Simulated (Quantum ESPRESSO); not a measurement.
# Monolayer T-MgI2: surface electronic structure, part 4 of 6

How far below the vacuum do the levels of monolayer T-MgI2 lie, and where along the normal do they sit?

Quantum ESPRESSO 7.5; DFT, PBEsol, plane waves, ultrasoft GBRV pseudopotentials, scalar-relativistic (the session's first sound run).

So far: Set-up; Projected DOS and spectra; Relaxing the atoms; Self-consistent run; Planar potential and vacuum level.

## Step 6: Bands by layer

The bands are solved at chosen points on the fixed potential, and their plane-wave coefficients give each state's share by layer.

File bands.in:

```
&control
  calculation = 'bands'
  prefix = 'pes'
  outdir = './tmp'
  pseudo_dir = './pp'
  verbosity = 'high'
/
&system
  ibrav = 0
  nat = 3
  ntyp = 2
  ecutwfc = 40.0
  ecutrho = 200.0
  occupations = 'smearing'
  nbnd = 20
  smearing = 'fd'
  degauss = 0.00147
/
&electrons
  conv_thr = 1.8e-08
  mixing_beta = 0.3
  electron_maxstep = 120
  mixing_mode = 'local-TF'
  diago_full_acc = .true.
/
ATOMIC_SPECIES
I 126.9045 i_pbesol_v1.uspp.F.UPF
Mg 24.3050 mg_pbesol_v1.4.uspp.F.UPF
CELL_PARAMETERS angstrom
 4.139999900 0.000000000 0.000000000
 -2.069999950 3.585343410 0.000000000
 0.000000000 0.000000000 18.439998380
ATOMIC_POSITIONS crystal
I 0.333333330 0.666666670 0.589731250
Mg 0.000000000 0.000000000 0.500000000
I 0.666666670 0.333333330 0.410268750
K_POINTS crystal
48
 0.33333333 0.33333333 0.00000000 1
 0.31666667 0.31666667 0.00000000 1
 0.30000000 0.30000000 0.00000000 1
 0.28333333 0.28333333 0.00000000 1
 0.26666667 0.26666667 0.00000000 1
 0.25000000 0.25000000 0.00000000 1
 ! [... 40 more points ...]
 0.36666667 0.26666667 0.00000000 1
 0.35000000 0.30000000 0.00000000 1
```

Run with:

```
OMP_NUM_THREADS=1 mpirun -n 4 pw.x -nk 4 -in bands.in > bands.out
```

The log of the run:

```text
[banner, memory and clock lines left out]
Program PWSCF v.7.5 starts

          URL

     Atomic positions and unit cell read from directory:
     ./tmp/pes.save/

     Message from routine setup:
     using ibrav=0 with symmetry is DISCOURAGED, use correct ibrav instead

     G-vector sticks info

     bravais-lattice index     =            0
     lattice parameter (alat)  =       7.8235  a.u.
     unit-cell volume          =    1847.0922 (a.u.)^3
     number of atoms/cell      =            3
     number of atomic types    =            2
     number of electrons       =        24.00
     number of Kohn-Sham states=           20
     kinetic-energy cutoff     =      40.0000  Ry
     charge density cutoff     =     200.0000  Ry
     Exchange-correlation= SLA  PW   PSX  PSC
                           (   1   4  10   8   0   0   0)

     celldm(1)=   7.823466  celldm(2)=   0.000000  celldm(3)=   0.000000
     celldm(4)=   0.000000  celldm(5)=   0.000000  celldm(6)=   0.000000

     crystal axes: (cart. coord. in units of alat)
               a(1) = (   1.000000   0.000000   0.000000 )
               a(2) = (  -0.500000   0.866025   0.000000 )
               a(3) = (   0.000000   0.000000   4.454106 )

     reciprocal axes: (cart. coord. in units 2 pi/alat)
               b(1) = (  1.000000  0.577351 -0.000000 )
               b(2) = (  0.000000  1.154701  0.000000 )
               b(3) = (  0.000000 -0.000000  0.224512 )

     PseudoPot. # 1 for I  read from file:
     ./pp/i_pbesol_v1.uspp.F.UPF
     Pseudo is Ultrasoft + core correction, Zval =  7.0
     Generated by new atomic code, or converted to UPF format
     Using radial grid of  893 points,  6 beta functions with:
                l(1) =   0
                l(2) =   0
                l(3) =   1
                l(4) =   1
                l(5) =   2
                l(6) =   2
     Q(r) pseudized with  8 coefficients,  rinner =    1.500   1.500   1.500
                                                       1.500   1.500

     PseudoPot. # 2 for Mg read from file:
     ./pp/mg_pbesol_v1.4.uspp.F.UPF
     Pseudo is Ultrasoft, Zval = 10.0
     Generated by new atomic code, or converted to UPF format
     Using radial grid of  821 points,  7 beta functions with:
                l(1) =   0
                l(2) =   0
                l(3) =   0
                l(4) =   1
                l(5) =   1
                l(6) =   2
                l(7) =   2
     Q(r) pseudized with  8 coefficients,  rinner =    1.200   1.200   1.200
                                                       1.200   1.200

     atomic species   valence    mass     pseudopotential
     I                 7.00   126.90450     I ( 1.00)
     Mg               10.00    24.30500     Mg( 1.00)

     12 Sym. Ops., with inversion, found

                                    s                        frac. trans.

      isym =  1     identity

 cryst.   s( 1) = (     1          0          0      )
                  (     0          1          0      )
                  (     0          0          1      )

 cart.    s( 1) = (  1.0000000 -0.0000000  0.0000000 )
                  (  0.0000000  1.0000000  0.0000000 )
                  (  0.0000000  0.0000000  1.0000000 )

      isym =  2     180 deg rotation - cart. axis [1,0,0]

 cryst.   s( 2) = (     1          0          0      )
                  (    -1         -1          0      )
                  (     0          0         -1      )

 cart.    s( 2) = (  1.0000000 -0.0000000  0.0000000 )
                  (  0.0000000 -1.0000000  0.0000000 )
                  (  0.0000000  0.0000000 -1.0000000 )

      isym =  3     120 deg rotation - cryst. axis [0,0,1]

 cryst.   s( 3) = (     0          1          0      )
                  (    -1         -1          0      )
                  (     0          0          1      )

 cart.    s( 3) = ( -0.5000000 -0.8660258  0.0000000 )
                  (  0.8660250 -0.5000000  0.0000000 )
                  (  0.0000000  0.0000000  1.0000000 )

      isym =  4     120 deg rotation - cryst. axis [0,0,-1]

 cryst.   s( 4) = (    -1         -1          0      )
                  (     1          0          0      )
                  (     0          0          1      )

 cart.    s( 4) = ( -0.5000000  0.8660258  0.0000000 )
                  ( -0.8660250 -0.5000000  0.0000000 )
                  (  0.0000000  0.0000000  1.0000000 )

      isym =  5     180 deg rotation - cryst. axis [0,1,0]

 cryst.   s( 5) = (    -1         -1          0      )
[...]
cart.    s( 5) = ( -0.5000000 -0.8660258  0.0000000 )
[...]
isym =  6     180 deg rotation - cryst. axis [1,1,0]

 cryst.   s( 6) = (     0          1          0      )
[...]
cart.    s( 6) = ( -0.5000000  0.8660258  0.0000000 )
[...]
isym =  7     inversion

 cryst.   s( 7) = (    -1          0          0      )
[...]
cart.    s( 7) = ( -1.0000000  0.0000000  0.0000000 )
[...]
isym =  8     inv. 180 deg rotation - cart. axis [1,0,0]

 cryst.   s( 8) = (    -1          0          0      )
[...]
cart.    s( 8) = ( -1.0000000  0.0000000  0.0000000 )
[...]
isym =  9     inv. 120 deg rotation - cryst. axis [0,0,1]

 cryst.   s( 9) = (     0         -1          0      )
[...]
cart.    s( 9) = (  0.5000000  0.8660258  0.0000000 )
[...]
isym = 10     inv. 120 deg rotation - cryst. axis [0,0,-1]

 cryst.   s(10) = (     1          1          0      )
[...]
cart.    s(10) = (  0.5000000 -0.8660258  0.0000000 )
[...]
isym = 11     inv. 180 deg rotation - cryst. axis [0,1,0]

 cryst.   s(11) = (     1          1          0      )
                  (     0         -1          0      )
                  (     0          0          1      )

 cart.    s(11) = (  0.5000000  0.8660258  0.0000000 )
                  (  0.8660250 -0.5000000  0.0000000 )
                  (  0.0000000  0.0000000  1.0000000 )

      isym = 12     inv. 180 deg rotation - cryst. axis [1,1,0]

 cryst.   s(12) = (     0         -1          0      )
                  (    -1          0          0      )
                  (     0          0          1      )

 cart.    s(12) = (  0.5000000 -0.8660258  0.0000000 )
                  ( -0.8660250 -0.5000000  0.0000000 )
                  (  0.0000000  0.0000000  1.0000000 )

   Cartesian axes

     site n.     atom                  positions (alat units)
         1        I      tau(   1) = (  -0.0000000   0.5773500   2.6267255  )
[...]
k(    8) = (   0.2166667   0.3752779   0.0000000), wk =   0.0416667
        k(    9) = (   0.2000000   0.3464103   0.0000000), wk =   0.0416667
        k(   10) = (   0.1833333   0.3175428   0.0000000), wk =   0.0416667
        k(   11) = (   0.1666667   0.2886753   0.0000000), wk =   0.0416667
        k(   12) = (   0.1500000   0.2598077   0.0000000), wk =   0.0416667
        k(   13) = (   0.1333333   0.2309402   0.0000000), wk =   0.0416667
        k(   14) = (   0.1166667   0.2020727   0.0000000), wk =   0.0416667
        k(   15) = (   0.1000000   0.1732052   0.0000000), wk =   0.0416667
        k(   16) = (   0.0833333   0.1443376   0.0000000), wk =   0.0416667
[...]
cryst. coord.
[...]
k(   41) = (   0.4666667   0.0666667   0.0000000), wk =   0.0416667
        k(   42) = (   0.4500000   0.1000000   0.0000000), wk =   0.0416667
        k(   43) = (   0.4333333   0.1333333   0.0000000), wk =   0.0416667
        k(   44) = (   0.4166667   0.1666667   0.0000000), wk =   0.0416667
        k(   45) = (   0.4000000   0.2000000   0.0000000), wk =   0.0416667
        k(   46) = (   0.3833333   0.2333333   0.0000000), wk =   0.0416667
        k(   47) = (   0.3666667   0.2666667   0.0000000), wk =   0.0416667
        k(   48) = (   0.3500000   0.3000000   0.0000000), wk =   0.0416667

     Dense  grid:    88387 G-vectors     FFT dimensions: (  36,  36, 160)

     Smooth grid:    63213 G-vectors     FFT dimensions: (  32,  32, 144)

     Dynamical RAM for                 wfc:       2.41 MB

     Dynamical RAM for     wfc (w. buffer):       2.41 MB

     Dynamical RAM for           str. fact:       2.70 MB

     Dynamical RAM for           local pot:       0.00 MB

     Dynamical RAM for          nlocal pot:       6.62 MB

     Dynamical RAM for                qrad:       3.03 MB

     Dynamical RAM for          rho,v,vnew:       8.79 MB

     Dynamical RAM for           G-vectors:       5.54 MB

     Dynamical RAM for          h,s,v(r/c):       0.07 MB

     Dynamical RAM for          <psi|beta>:       0.02 MB

     Dynamical RAM for                 psi:       4.82 MB

     Dynamical RAM for                hpsi:       4.82 MB

     Dynamical RAM for                spsi:       4.82 MB

     Dynamical RAM for      wfcinit/wfcrot:       4.83 MB

     Dynamical RAM for           addusdens:      70.80 MB

     Check: negative core charge=   -0.000002

     The potential is recalculated from file :
     ./tmp/pes.save/charge-density

     negative rho (up, down):  8.051E-05 0.000E+00
     Starting wfcs are   13 randomized atomic wfcs +    7 random wfcs

     Band Structure Calculation
     Davidson diagonalization with overlap

     Computing kpt #:     1  of    12 on this pool

     Computing kpt #:     2  of    12 on this pool

     Computing kpt #:     3  of    12 on this pool

     Computing kpt #:     4  of    12 on this pool

     Computing kpt #:     5  of    12 on this pool

     Computing kpt #:     6  of    12 on this pool

     Computing kpt #:     7  of    12 on this pool

     Computing kpt #:     8  of    12 on this pool

     Computing kpt #:     9  of    12 on this pool

     Computing kpt #:    10  of    12 on this pool

     Computing kpt #:    11  of    12 on this pool

     Computing kpt #:    12  of    12 on this pool

     ethr =  7.50E-11,  avg # of iterations = 54.6

     End of band structure calculation

          k = 0.3333 0.5774 0.0000 (  7932 PWs)   bands (ev):

   -77.6073 -44.5621 -44.5620 -44.5607 -14.0005 -14.0005  -6.0769  -5.3892
    -5.3892  -4.8494  -3.6423  -3.6423   1.6333   3.6080   3.6080   5.0975
     5.2793   5.5037   5.5037   5.7722

          k = 0.3167 0.5485 0.0000 (  7922 PWs)   bands (ev):

   -77.6073 -44.5621 -44.5620 -44.5607 -14.0202 -13.9858  -6.0876  -5.4091
    -5.3605  -4.8147  -3.6946  -3.5919   1.6339   3.5312   3.6833   4.9890
     5.2476   5.4004   5.5607   5.7812

          k = 0.3000 0.5196 0.0000 (  7916 PWs)   bands (ev):

   -77.6073 -44.5621 -44.5619 -44.5607 -14.0465 -13.9749  -6.1076  -5.4492
    -5.2884  -4.7267  -3.7520  -3.5399   1.6404   3.4385   3.7726   4.8195
     5.1108   5.3362   5.4652   5.7529

          k = 0.2833 0.4907 0.0000 (  7920 PWs)   bands (ev):

   -77.6073 -44.5622 -44.5619 -44.5607 -14.0799 -13.9687  -6.1204  -5.4845
    -5.1920  -4.6084  -3.8105  -3.4891   1.6570   3.3439   3.8611   4.6613
     4.9297   5.2497   5.2742   5.7224

          k = 0.2667 0.4619 0.0000 (  7908 PWs)   bands (ev):

   -77.6073 -44.5622 -44.5618 -44.5607 -14.1202 -13.9678  -6.1166  -5.5010
    -5.0856  -4.4731  -3.8639  -3.4418   1.6849   3.2581   3.9285   4.5287
     4.7525   5.0725   5.0982   5.6734

          k = 0.2500 0.4330 0.0000 (  7900 PWs)   bands (ev):

   -77.6073 -44.5622 -44.5618 -44.5607 -14.1669 -13.9725  -6.0926  -5.4919
    -4.9806  -4.3282  -3.9042  -3.3996   1.7230   3.1879   3.9518   4.4176
     4.5901   4.9074   4.9136   5.5405

          k = 0.2333 0.4041 0.0000 (  7886 PWs)   bands (ev):

   -77.6073 -44.5622 -44.5617 -44.5607 -14.2193 -13.9827  -6.0492  -5.4539
    -4.8858  -4.1784  -3.9219  -3.3639   1.7687   3.1372   3.9121   4.3233
     4.4429   4.7255   4.7886   5.3509

          k = 0.2167 0.3753 0.0000 (  7892 PWs)   bands (ev):

   -77.6073 -44.5621 -44.5617 -44.5608 -14.2763 -13.9983  -5.9906  -5.3860
    -4.8064  -4.0274  -3.9088  -3.3352   1.8196   3.1072   3.8006   4.2704
     4.3011   4.5583   4.6739   5.1510

          k = 0.2000 0.3464 0.0000 (  7894 PWs)   bands (ev):

[...]
4.2673   4.4366   4.5387   4.9632

          k = 0.1833 0.3175 0.0000 (  7878 PWs)   bands (ev):

[...]
4.2478   4.3654   4.4509   4.7998

          k = 0.1667 0.2887 0.0000 (  7884 PWs)   bands (ev):

[...]
4.1174   4.3269   4.5098   4.6730

          k = 0.1500 0.2598 0.0000 (  7872 PWs)   bands (ev):

[...]
3.9557   4.2996   4.5936   4.6326

          k = 0.1333 0.2309 0.0000 (  7866 PWs)   bands (ev):

[...]
3.7990   4.2764   4.5543   4.7465

          k = 0.1167 0.2021 0.0000 (  7862 PWs)   bands (ev):

[...]
3.6579   4.2711   4.5163   4.6809

          k = 0.1000 0.1732 0.0000 (  7862 PWs)   bands (ev):

[...]
3.5418   4.2844   4.4554   4.5430

          k = 0.0833 0.1443 0.0000 (  7864 PWs)   bands (ev):

[...]
3.4660   4.2292   4.4054   4.4669

[...]
k = 0.4667 0.3464 0.0000 (  7906 PWs)   bands (ev):

[...]
4.4037   5.5878   5.6118   6.0399

          k = 0.4500 0.3753 0.0000 (  7902 PWs)   bands (ev):

[...]
4.2172   5.6439   5.6551   6.1515

          k = 0.4333 0.4041 0.0000 (  7894 PWs)   bands (ev):

[...]
4.0328   5.7014   5.7138   6.1978

          k = 0.4167 0.4330 0.0000 (  7924 PWs)   bands (ev):

[...]
4.1084   5.7553   5.7837   6.0746

          k = 0.4000 0.4619 0.0000 (  7932 PWs)   bands (ev):

   -77.6073 -44.5622 -44.5618 -44.5607 -14.0784 -13.9749  -6.2520  -5.6069
    -4.9578  -4.4776  -3.7377  -3.5227   1.4925   3.5293   3.5376   3.8581
     4.3617   5.7904   5.8513   5.9035

          k = 0.3833 0.4907 0.0000 (  7940 PWs)   bands (ev):

   -77.6073 -44.5622 -44.5619 -44.5607 -14.0583 -13.9753  -6.1899  -5.5366
    -5.1276  -4.5988  -3.7437  -3.5379   1.5721   3.5600   3.6222   4.1284
     4.6790   5.7120   5.7754   5.9136

          k = 0.3667 0.5196 0.0000 (  7952 PWs)   bands (ev):

   -77.6073 -44.5622 -44.5619 -44.5607 -14.0379 -13.9790  -6.1326  -5.4669
    -5.2663  -4.7197  -3.7239  -3.5629   1.6145   3.5434   3.6614   4.5220
     4.9990   5.5674   5.6836   5.9079

          k = 0.3500 0.5485 0.0000 (  7930 PWs)   bands (ev):

   -77.6073 -44.5621 -44.5620 -44.5607 -14.0183 -13.9871  -6.0913  -5.4110
    -5.3580  -4.8132  -3.6879  -3.5980   1.6306   3.5587   3.6548   4.9076
     5.2272   5.5090   5.5462   5.8290

     XML data file, pseudopotentials, collected wavefunctions

                                        0.00s GPU  (     688 calls)
```

It took 23 s on 4 MPI ranks of Arm Neoverse V2, shared host; 94 s of CPU time.

A(k,E), total over k along the path and E. Zero: valence-band maximum.

Ten even steps from '0' (0.02 eV⁻¹) to '9' (3.96 eV⁻¹), each cell a mean:
```
333224666665556665432111135433
000112235654444543334444541000
000112233233333332111111100000
222221101232223212221000012222
000000000001210000012222221000
000000000000000000000011000000
000000000000000000000000000000
000000000000000000000000000000
000000000000000000000000000000
000000000000000000000000000000
000000011234543221110000000000
222233467899999866555444432222
444456545643334565544555544444
223433344100000133333444454322
544434321000000002321110112445
544333222221111222333322223345
333221111111111111122333333333
000000000000000000000011110000
000000000000000000000000000000
000000000000000000000000000000
000000000000000000000000000000
000000000000000000000000000000
```
Columns: k along the path (Å⁻¹) from 0 to 2.39; rows upwards: E (eV) from -6.57 to 6.46.

A(k,E), top over k along the path and E. Zero: valence-band maximum.

Ten even steps from '0' (0.01 eV⁻¹) to '9' (1.30 eV⁻¹), each cell a mean:
```
332224554444344454322111134433
000111234432223333333344431000
000011122222222221111111100000
211111000122222211110000001222
000000000001110000011111111000
000000000000000000000000000000
000000000000000000000000000000
000000000000000000000000000000
000000000000000000000000000000
000000000000000000000000000000
000000011234543221110000000000
222233467899999865555444432222
444456544543234565444455545444
223432343100000133333344454322
544333320000000002221100012345
443332221111111112233222223344
222221100111111100112222222222
000000000000000000000011110000
000000000000000000000000000000
000000000000000000000000000000
000000000000000000000000000000
000000000000000000000000000000
```
Columns: k along the path (Å⁻¹) from 0 to 2.39; rows upwards: E (eV) from -6.57 to 6.46.

A(k,E), middle over k along the path and E. Zero: valence-band maximum.

Values in eV⁻¹, 12 rows by 16 columns, each cell a mean:
```
0.246 0.227 0.258 0.334 0.347 0.276 0.194 0.233 0.263 0.245 0.241 0.224 0.205 0.262 0.297 0.254
0.199 0.212 0.232 0.223 0.191 0.175 0.135 0.159 0.208 0.215 0.136 0.119 0.100 0.072 0.138 0.195
0.067 0.056 0.040 0.028 0.023 0.054 0.109 0.083 0.032 0.055 0.166 0.203 0.180 0.181 0.116 0.070
0.011 0.011 0.010 0.010 0.009 0.011 0.014 0.012 0.010 0.011 0.015 0.025 0.028 0.019 0.013 0.011
0.008 0.008 0.009 0.009 0.009 0.011 0.012 0.012 0.010 0.009 0.010 0.011 0.010 0.009 0.008 0.008
0.015 0.017 0.020 0.023 0.030 0.051 0.079 0.064 0.039 0.028 0.024 0.022 0.018 0.017 0.016 0.015
0.146 0.140 0.153 0.166 0.194 0.247 0.226 0.241 0.226 0.194 0.189 0.189 0.161 0.138 0.136 0.147
0.089 0.158 0.203 0.194 0.144 0.050 0.031 0.036 0.092 0.145 0.143 0.176 0.164 0.184 0.162 0.090
0.265 0.228 0.230 0.218 0.211 0.207 0.202 0.204 0.210 0.220 0.234 0.162 0.111 0.118 0.171 0.261
0.048 0.054 0.043 0.031 0.031 0.037 0.042 0.040 0.033 0.030 0.046 0.099 0.106 0.099 0.077 0.050
0.007 0.008 0.008 0.007 0.007 0.007 0.007 0.007 0.007 0.007 0.008 0.009 0.009 0.009 0.008 0.007
0.004 0.004 0.004 0.003 0.003 0.003 0.003 0.003 0.003 0.003 0.004 0.004 0.004 0.004 0.004 0.004
```
Columns: k along the path (Å⁻¹) from 0 to 2.39; rows upwards: E (eV) from -6.57 to 6.46.

(Part 4 of 6 ends here.)

[Logs are printed without paths, hosts, clocks, repeated set-up lines and the standing remarks that a program may print on its own settings, such as how far it seeks lower states.]

[Hosts, paths, dates, database ids (printed as entryN), source tags and the programs' standing remarks are cut or masked in the printed files.]

[Maps of the electrostatic potential energy from the unnamed code leave out the sawtooth potential of an applied field or a dipole correction, so their vacuum need not be flat; work functions include it.]
